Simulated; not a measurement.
# Deformation potentials of WS2 (Tungstenite) by GW, part 2 of 3

Does the cheap functional get the change of gap under strain right for WS2 (Tungstenite)?

A semilocal functional, HSE06 and G0W0, plane waves, PAW. Known limits of the many-body steps: not at the basis limit; no spin-orbit coupling; coarse k mesh.

So far. Step 12 (Hydrostatic -1.0 %: G0W0): The gap on the mesh goes from 0.92 eV to 1.30 eV, a correction of +0.38 eV. Between the two edge states, bare exchange in place of the xc potential would open the gap by 4.61 eV, and correlation takes back 4.22 eV. Step 13 (Hydrostatic -1.0 %: HSE06): The gap stands +0.52 eV against PBE.

**14. Uniaxial along z +2.0 %: relaxing the ions**

This step: DFT, PBE, plane waves, PAW; PAW set soft_1.

The cell differs from the one that the last finished run ended in (a 3.122 → 3.153 Å, b 3.122 → 3.153 Å, c 12.200 → 12.569 Å).

The input, input.yaml:

```yaml
crystal:
  lattice:
    - [3.1532, 0.0, 0.0]
    - [-1.5766, 2.7307513032, 0.0]
    - [0.0, 0.0, 12.56946]
  atoms:
    - { symbol: W, position: [0.3333333333, 0.6666666667, 0.25] }
    - { symbol: W, position: [0.6666666667, 0.3333333333, 0.75] }
    - { symbol: S, position: [0.3333333333, 0.6666666667, 0.6220557774] }
    - { symbol: S, position: [0.6666666667, 0.3333333333, 0.1220557774] }
    - { symbol: S, position: [0.3333333333, 0.6666666667, 0.8779442226] }
    - { symbol: S, position: [0.6666666667, 0.3333333333, 0.3779442226] }
kpoints:
  mp_grid: { grid: [9, 9, 2] }
hamiltonian:
  xc: pbe
  pseudopotentials: { kind: paw, paw: { folder: soft_1 } }
scf:
  occupations: { method: fermi_dirac, width: 0.02 }
relax:
  f_tol: 0.01
output:
  write_density: true
  write_potential: true
  elf: true
  volumetric_format: npy
```

Command:

```sh
$ dft run input.yaml --threads 4 --pin off --max-ram 138240MiB --backend cuda --events-out ev --progress --plain --runs-dir out --devices 1 --max-vram 26GiB
```

The job ended after 5.5 s (1 × NVIDIA H100 80GB HBM3 (shared by 3 runs) with 4 threads of AMD EPYC 7R13 (Zen 3), shared host; peak memory 0.98 GiB; 4.6 s of CPU time).

The steps of the relaxation:

| step | energy less that of the first step (eV) | largest force component (eV/Å) |
| --- | --- | --- |
| 1 | 0.0000 | 0.5758 |
| 2 | -0.0211 | 0.3722 |
| 3 | -0.0343 | 0.0051 |
| 4 | -0.0343 | 0.0051 |

The run keeps the 24 symmetry operations that it works with, so distortions that break them were not tested.

The atoms that moved most (Å):

| atom | dx | dy | dz | length |
| --- | --- | --- | --- | --- |
| S4 | 0.000 | 0.000 | 0.030 | 0.030 |
| S3 | 0.000 | 0.000 | 0.030 | 0.030 |
| S6 | 0.000 | 0.000 | -0.030 | 0.030 |
| S5 | 0.000 | 0.000 | -0.030 | 0.030 |

Final coordinates:

```xyz
6
Lattice="3.1532 0.0000 0.0000 -1.5766 2.7308 0.0000 0.0000 0.0000 12.5695" Properties=species:S:1:pos:R:3 pbc="T T T"
W     0.0000    1.8205    3.1424
W     1.5766    0.9103    9.4271
S     0.0000    1.8205    7.8486
S     1.5766    0.9103    1.5638
S     0.0000    1.8205   11.0056
S     1.5766    0.9103    4.7209
```

**15. Uniaxial along z +2.0 %: PBE**

The input, input.yaml:

```yaml
crystal:
  lattice:
    - [3.1532, 0.0, 0.0]
    - [-1.5766, 2.7307513032, 0.0]
    - [0.0, 0.0, 12.56946]
  atoms:
    - { symbol: W, position: [0.3333333333, 0.6666666667, 0.25] }
    - { symbol: W, position: [0.6666666667, 0.3333333333, 0.75] }
    - { symbol: S, position: [0.3333333333, 0.6666666667, 0.6244156887] }
    - { symbol: S, position: [0.6666666667, 0.3333333333, 0.1244156887] }
    - { symbol: S, position: [0.3333333333, 0.6666666667, 0.8755843113] }
    - { symbol: S, position: [0.6666666667, 0.3333333333, 0.3755843113] }
kpoints:
  mp_grid: { grid: [12, 12, 2] }
  band_path:
    path:
      - [0.0, 0.0, 0.0]
      - [0.5, 0.0, 0.0]
      - [0.33333333, 0.33333333, 0.0]
      - [0.0, 0.0, 0.5]
      - [0.5, 0.0, 0.5]
      - [0.33333333, 0.33333333, 0.5]
      - [0.1666666667, 0.1666666667, 0.0]
    npoints: 1
hamiltonian:
  xc: pbe
  pseudopotentials: { kind: paw, paw: { folder: soft_1 } }
scf:
  occupations: { method: fermi_dirac, width: 0.02 }
  n_extra_bands: 6
output:
  eigenvalues: true
  forces: true
  stress: true
```

Elapsed: 4.1 s, on 1 × NVIDIA H100 80GB HBM3 (shared by 3 runs) with 4 threads; peak memory 0.93 GiB.

Numbers from this step:

- pressure: 3.295 GPa
- gap: 1.078 eV
- valence top at: Γ
- conduction bottom at: k = (0.167, 0.167, 0.000)
- least direct gap: 1.871 eV

The gap is indirect, with the least direct gap 0.79 eV higher.

**16. Uniaxial along z +2.0 %: G0W0**

This step: G0W0 on PBE, plane waves, PAW; PAW set soft_1.

input.yaml, the sections that differ from step 15:

```yaml
kpoints:
  mp_grid: { grid: [6, 6, 2] }
scf:
  occupations: { method: fixed }
gw:
  n_empty_bands: 399
  ecut_chi: 140
  qp_bands: [v2, c2]
  qp_kpoints: band_edges
  screening: { model: contour_deformation }
# crystal, hamiltonian: as in step 15
# output: removed
```

Run time: 20 s. Hardware: 1 × NVIDIA H100 80GB HBM3 (shared by 3 runs) with 4 threads; peak memory 1.6 GiB; 34 s of CPU time.

This step gave:

* bands summed: 425
* RPA ε∞ on this mesh (eigenvalues): 5.490, 13.64, 13.64
* plane waves in the screening matrix: 367
* G0W0 gap on the mesh: 1.477 eV
* k of the valence top: 0, 0, 0
* k of the conduction bottom: 0.1667, 0.1667, 0
* starting gap on the mesh: 1.080 eV
* least direct G0W0 gap on the computed points: 2.368 eV

The gap on the mesh goes from 1.08 eV to 1.48 eV, a correction of +0.40 eV. Between the two edge states, bare exchange in place of the xc potential would open the gap by 4.67 eV, and correlation takes back 4.27 eV.

**17. Uniaxial along z +2.0 %: HSE06**

This step: DFT, HSE06, plane waves, PAW; PAW set soft_1.

input.yaml: that of step 16 with these lines changed.

```diff
@@ -14,4 +14,14 @@
   mp_grid: { grid: [6, 6, 2] }
+  band_path:
+    path:
+      - [0.0, 0.0, 0.0]
+      - [0.5, 0.0, 0.0]
+      - [0.33333333, 0.33333333, 0.0]
+      - [0.0, 0.0, 0.5]
+      - [0.5, 0.0, 0.5]
+      - [0.33333333, 0.33333333, 0.5]
+      - [0.1666666667, 0.1666666667, 0.0]
+    npoints: 1
 hamiltonian:
-  xc: pbe
+  xc: hse06
   pseudopotentials: { kind: paw, paw: { folder: soft_1 } }
@@ -19,7 +29,4 @@
   occupations: { method: fixed }
-gw:
-  n_empty_bands: 399
-  ecut_chi: 140
-  qp_bands: [v2, c2]
-  qp_kpoints: band_edges
-  screening: { model: contour_deformation }
+  n_extra_bands: 6
+output:
+  eigenvalues: true
```

Run time: 11 s. Hardware: 1 × NVIDIA H100 80GB HBM3 (shared by 3 runs) with 4 threads; peak memory 1.3 GiB.

Numbers from this step:

```yaml
gap: 1.614 eV
valence_top_at: Γ
conduction_bottom_at: k = (0.167, 0.167, 0.000)
least_direct_gap: 2.373 eV
```

The gap stands +0.54 eV against PBE.

**18. Biaxial in xy +0.5 %: relaxing the ions**

This step: DFT, PBE, plane waves, PAW; PAW set soft_1.

The cell differs from the one that the last finished run ended in (a 3.153 → 3.169 Å, b 3.153 → 3.169 Å, c 12.569 → 12.323 Å).

The input, input.yaml:

```yaml
crystal:
  lattice:
    - [3.168966, 0.0, 0.0]
    - [-1.584483, 2.7444050597, 0.0]
    - [0.0, 0.0, 12.323]
  atoms:
    - { symbol: W, position: [0.3333333333, 0.6666666667, 0.25] }
    - { symbol: W, position: [0.6666666667, 0.3333333333, 0.75] }
    - { symbol: S, position: [0.3333333333, 0.6666666667, 0.6220557774] }
    - { symbol: S, position: [0.6666666667, 0.3333333333, 0.1220557774] }
    - { symbol: S, position: [0.3333333333, 0.6666666667, 0.8779442226] }
    - { symbol: S, position: [0.6666666667, 0.3333333333, 0.3779442226] }
kpoints:
  mp_grid: { grid: [9, 9, 2] }
hamiltonian:
  xc: pbe
  pseudopotentials: { kind: paw, paw: { folder: soft_1 } }
scf:
  occupations: { method: fermi_dirac, width: 0.02 }
relax:
  f_tol: 0.01
```

It took 2.7 s on 1 × NVIDIA H100 80GB HBM3 (shared by 3 runs) with 4 threads; peak memory 0.97 GiB; 3.5 s of CPU time.

Relaxation path:

| step | energy less that of the first step (eV) | largest force component (eV/Å) |
| --- | --- | --- |
| 1 | 0.0000 | 0.1110 |
| 2 | -0.0008 | 0.0676 |
| 3 | -0.0012 | 0.0002 |
| 4 | -0.0012 | 0.0002 |

Forces are held to the 24 operations that the run works with; a distortion that breaks them can't arise in this run.

Final coordinates:

```xyz
6
Lattice="3.1690 0.0000 0.0000 -1.5845 2.7444 0.0000 0.0000 0.0000 12.3230" Properties=species:S:1:pos:R:3 pbc="T T T"
W     0.0000    1.8296    3.0808
W     1.5845    0.9148    9.2423
S     0.0000    1.8296    7.6711
S     1.5845    0.9148    1.5096
S     0.0000    1.8296   10.8134
S     1.5845    0.9148    4.6519
```

**19. Biaxial in xy +0.5 %: PBE**

The input, input.yaml:

```yaml
crystal:
  lattice:
    - [3.168966, 0.0, 0.0]
    - [-1.584483, 2.7444050597, 0.0]
    - [0.0, 0.0, 12.323]
  atoms:
    - { symbol: W, position: [0.3333333333, 0.6666666667, 0.25] }
    - { symbol: W, position: [0.6666666667, 0.3333333333, 0.75] }
    - { symbol: S, position: [0.3333333333, 0.6666666667, 0.6224990731] }
    - { symbol: S, position: [0.6666666667, 0.3333333333, 0.1224990731] }
    - { symbol: S, position: [0.3333333333, 0.6666666667, 0.8775009269] }
    - { symbol: S, position: [0.6666666667, 0.3333333333, 0.3775009269] }
kpoints:
  mp_grid: { grid: [12, 12, 2] }
  band_path:
    path:
      - [0.0, 0.0, 0.0]
      - [0.5, 0.0, 0.0]
      - [0.33333333, 0.33333333, 0.0]
      - [0.0, 0.0, 0.5]
      - [0.5, 0.0, 0.5]
      - [0.33333333, 0.33333333, 0.5]
      - [0.1666666667, 0.1666666667, 0.0]
    npoints: 1
hamiltonian:
  xc: pbe
  pseudopotentials: { kind: paw, paw: { folder: soft_1 } }
scf:
  occupations: { method: fermi_dirac, width: 0.02 }
  n_extra_bands: 6
output:
  eigenvalues: true
  forces: true
  stress: true
```

Elapsed: 2.6 s, on 1 × NVIDIA H100 80GB HBM3 (shared by 3 runs) with 4 threads; peak memory 0.94 GiB; 3.4 s of CPU time.

Numbers from this step:

| Quantity | Value |
| --- | --- |
| pressure | 2.719 GPa |
| gap | 0.9711 eV |
| valence top at | Γ |
| conduction bottom at | k = (0.167, 0.167, 0.000) |
| least direct gap | 1.785 eV |

The gap is indirect, with the least direct gap 0.81 eV higher.

**20. Biaxial in xy +0.5 %: G0W0**

This step: G0W0 on PBE, plane waves, PAW; PAW set soft_1.

input.yaml, the sections that differ from step 19:

```yaml
kpoints:
  mp_grid: { grid: [6, 6, 2] }
scf:
  occupations: { method: fixed }
gw:
  n_empty_bands: 399
  ecut_chi: 140
  qp_bands: [v2, c2]
  qp_kpoints: band_edges
  screening: { model: contour_deformation }
# crystal, hamiltonian: as in step 19
# output: removed
```

Elapsed: 15 s, on 1 × NVIDIA H100 80GB HBM3 (shared by 3 runs) with 4 threads; peak memory 1.6 GiB; 25 s of CPU time.

This step gave:

```yaml
bands_summed: 425
rpa_eps_infinity_on_this_mesh_eigenvalues: 5.885, 14.10, 14.10
plane_waves_in_the_screening_matrix: 365
g0w0_gap_on_the_mesh: 1.355 eV
k_of_the_valence_top: 0, 0, 0
k_of_the_conduction_bottom: 0.1667, 0.1667, 0
starting_gap_on_the_mesh: 0.9724 eV
least_direct_g0w0_gap_on_the_computed_points: 2.259 eV
```

The gap on the mesh goes from 0.97 eV to 1.35 eV, a correction of +0.38 eV. Between the two edge states, bare exchange in place of the xc potential would open the gap by 4.61 eV, and correlation takes back 4.22 eV.

**21. Biaxial in xy +0.5 %: HSE06**

This step: DFT, HSE06, plane waves, PAW; PAW set soft_1.

input.yaml: that of step 20 with these lines changed.

```diff
@@ -14,4 +14,14 @@
   mp_grid: { grid: [6, 6, 2] }
+  band_path:
+    path:
+      - [0.0, 0.0, 0.0]
+      - [0.5, 0.0, 0.0]
+      - [0.33333333, 0.33333333, 0.0]
+      - [0.0, 0.0, 0.5]
+      - [0.5, 0.0, 0.5]
+      - [0.33333333, 0.33333333, 0.5]
+      - [0.1666666667, 0.1666666667, 0.0]
+    npoints: 1
 hamiltonian:
-  xc: pbe
+  xc: hse06
   pseudopotentials: { kind: paw, paw: { folder: soft_1 } }
@@ -19,7 +29,4 @@
   occupations: { method: fixed }
-gw:
-  n_empty_bands: 399
-  ecut_chi: 140
-  qp_bands: [v2, c2]
-  qp_kpoints: band_edges
-  screening: { model: contour_deformation }
+  n_extra_bands: 6
+output:
+  eigenvalues: true
```

The job ended after 18 s (1 × NVIDIA H100 80GB HBM3 (shared by 3 runs) with 4 threads; peak memory 1.3 GiB).

Numbers from this step:

- gap: 1.493 eV
- valence top at: Γ
- conduction bottom at: k = (0.167, 0.167, 0.000)
- least direct gap: 2.272 eV

The gap stands +0.52 eV against PBE.

**22. Uniaxial along x -4.0 %: relaxing the ions**

This step: DFT, PBE, plane waves, PAW; PAW set soft_1.

The cell differs from the one that the last finished run ended in (a 3.169 → 3.027 Å, b 3.169 → 3.122 Å, γ 120.0 → 119.0°).

The input, input.yaml:

```yaml
crystal:
  lattice:
    - [3.027072, 0.0, 0.0]
    - [-1.513536, 2.7307513032, 0.0]
    - [0.0, 0.0, 12.323]
  atoms:
    - { symbol: W, position: [0.3333333333, 0.6666666667, 0.25] }
    - { symbol: W, position: [0.6666666667, 0.3333333333, 0.75] }
    - { symbol: S, position: [0.3333333333, 0.6666666667, 0.6220557774] }
    - { symbol: S, position: [0.6666666667, 0.3333333333, 0.1220557774] }
    - { symbol: S, position: [0.3333333333, 0.6666666667, 0.8779442226] }
    - { symbol: S, position: [0.6666666667, 0.3333333333, 0.3779442226] }
kpoints:
  mp_grid: { grid: [8, 8, 2] }
hamiltonian:
  xc: pbe
  pseudopotentials: { kind: paw, paw: { folder: soft_1 } }
scf:
  occupations: { method: fermi_dirac, width: 0.02 }
relax:
  f_tol: 0.01
output:
  write_density: true
  write_potential: true
  elf: true
  volumetric_format: npy
```

It took 7.6 s on 1 × NVIDIA H100 80GB HBM3 (shared by 3 runs) with 4 threads; peak memory 0.99 GiB; 7 s of CPU time.

Step by step:

| step | energy less that of the first step (eV) | largest force component (eV/Å) |
| --- | --- | --- |
| 1 | 0.0000 | 0.4905 |
| 2 | -0.0218 | 0.2069 |
| 3 | -0.0259 | 0.0093 |
| 4 | -0.0259 | 0.0093 |
| 5 | -0.0259 | 0.0131 |
| 6 | -0.0260 | 0.0019 |

Relaxation step 5 was tried and not accepted.

Forces are held to the 8 operations that the run works with; a distortion that breaks them can't arise in this run.

The atoms that moved most (Å):

| atom | dx | dy | dz | length |
| --- | --- | --- | --- | --- |
| S3 | 0.000 | 0.016 | -0.022 | 0.027 |
| S5 | 0.000 | 0.016 | 0.022 | 0.027 |
| S6 | 0.000 | -0.016 | 0.022 | 0.027 |
| S4 | 0.000 | -0.016 | -0.022 | 0.027 |

The relaxed structure:

```cif
data_structure
_symmetry_space_group_name_H-M 'P 1'
_symmetry_Int_Tables_number 1
_cell_length_a 3.0271
_cell_length_b 3.1221
_cell_length_c 12.3230
_cell_angle_alpha 90.000
_cell_angle_beta 90.000
_cell_angle_gamma 118.998
_cell_volume 101.86
loop_
_atom_site_label
_atom_site_type_symbol
_atom_site_fract_x
_atom_site_fract_y
_atom_site_fract_z
_atom_site_occupancy
W1 W 0.33292 0.66584 0.25000 1
W2 W 0.66708 0.33416 0.75000 1
S3 S 0.33620 0.67240 0.62025 1
S4 S 0.66380 0.32760 0.12025 1
S5 S 0.33620 0.67240 0.87975 1
S6 S 0.66380 0.32760 0.37975 1
```

(Part 2 of 3 ends here.)

[Paths, hosts, dates, memory and timing lines, banners, echoed tables and standing remarks are left out of the program output.]

[Logs are printed without paths, hosts, clocks, repeated set-up lines and the standing remarks that a program may print on its own settings, such as how far it seeks lower states.]

[Runs of the session that timed out or met a known fault of the program may be left out.]

[Cells called generated may have been cut or substituted from an entry of the Crystallography Open Database or the Materials Project.]

[Hosts, paths, dates, database ids (printed as entryN), source tags and the programs' standing remarks are cut or masked in the printed files.]
